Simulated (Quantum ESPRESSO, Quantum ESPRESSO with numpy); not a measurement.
# Calculated records

```cif
data_lif
_symmetry_space_group_name_H-M 'P6_3mc'
_symmetry_Int_Tables_number 186
_cell_length_a 3.0289
_cell_length_b 3.0289
_cell_length_c 4.6490
_cell_angle_alpha 90.000
_cell_angle_beta 90.000
_cell_angle_gamma 120.000
_cell_volume 36.94
loop_
_atom_site_label
_atom_site_type_symbol
_atom_site_symmetry_multiplicity
_atom_site_Wyckoff_symbol
_atom_site_fract_x
_atom_site_fract_y
_atom_site_fract_z
_atom_site_occupancy
Li1 Li 2 b 0.33333 0.66667 0.38422 1
F1 F 2 b 0.33333 0.66667 0.99078 1
_calc_subject 'LiF: polar coupling, polarons and model mobilities'
_calc_method 'DFT LDA, scalar-relativistic, plane waves, PseudoDojo stringent norm-conserving pseudopotentials'
_calc_program 'Quantum ESPRESSO 7.5 and Quantum ESPRESSO with numpy post-processing'
_calc_settings_of_one_run 'cutoff 96 Ry, 9×9×4 k-mesh, fixed occupations, acoustic sum rule “simple”, q direction (0, 0, 1)'
_calc_notes 'The continuum model cannot tell whether a carrier traps itself on a few atoms, as holes do in many halides and oxides. These are closed-form models on parabolic, isotropic bands, good for trends. They leave out intervalley, optical deformation and piezoelectric scattering, so where polar coupling is weak the mobilities can be several times too high, for holes up to ten times. Semilocal functionals usually give gaps that are too small, and light masses that are too light along with them.'
_calc_electron_polaron 'α = 3.27, binding 295 meV, Hellwarth mobility (polar modes) 10.8 cm²/Vs at 300 K'
_calc_hole_polaron 'α = 6.45, binding 632 meV, Hellwarth mobility (polar modes) 0.972 cm²/Vs at 300 K'
```

Measured cost of this study's runs, whether or not they are used above (LDA, LiF, 4 atoms, cutoff 96 Ry), on shared hosts:

| program | run | k-mesh | dense mesh | hardware | runs | wall time |
| --- | --- | --- | --- | --- | --- | --- |
| Quantum ESPRESSO's pw.x | SCF | 6×6×4 | – | 4 MPI ranks of Arm Neoverse V1 | 1 | 5.3 s |
| Quantum ESPRESSO's pw.x | cell relaxation | 9×9×4 | – | 4 MPI ranks of Arm Neoverse V1 | 1 | 83 s |
| Quantum ESPRESSO's pw.x | SCF | 9×9×4 | – | 4 MPI ranks of Arm Neoverse V1 | 1 | 7.2 s |
| Quantum ESPRESSO's pw.x | states at fixed density | 24×24×12 | 24×24×12 | 4 MPI ranks of Arm Neoverse V1 | 1 | 50 s |
| Quantum ESPRESSO's pw.x | bands at fixed density | – | – | 4 MPI ranks of Arm Neoverse V1 | 8 | 1.1 to 15 s each |
| Quantum ESPRESSO's pw.x | relaxation of atoms | 6×6×4 | – | 4 MPI ranks of Arm Neoverse V1 | 6 | 12 to 30 s each |
| Quantum ESPRESSO's ph.x | phonons by linear response | 9×9×4 | – | 4 MPI ranks of Arm Neoverse V1 | 1 | 3.3 min |
| Quantum ESPRESSO's dynmat.x | zone-centre modes, IR and Raman | 9×9×4 | – | 1 thread of Arm Neoverse V1 | 3 | 0.45 s each |

Each time is that of one step. Some steps read the files of earlier runs, which need not all be listed here.

[Launcher and loader lines and one remark on files are left out of these logs.]

[Logs are printed without paths, hosts, clocks, repeated set-up lines and the standing remarks that a program may print on its own settings, such as how far it seeks lower states.]

[Hosts, paths, dates, database ids (printed as entryN), source tags and the programs' standing remarks are cut or masked in the printed files.]
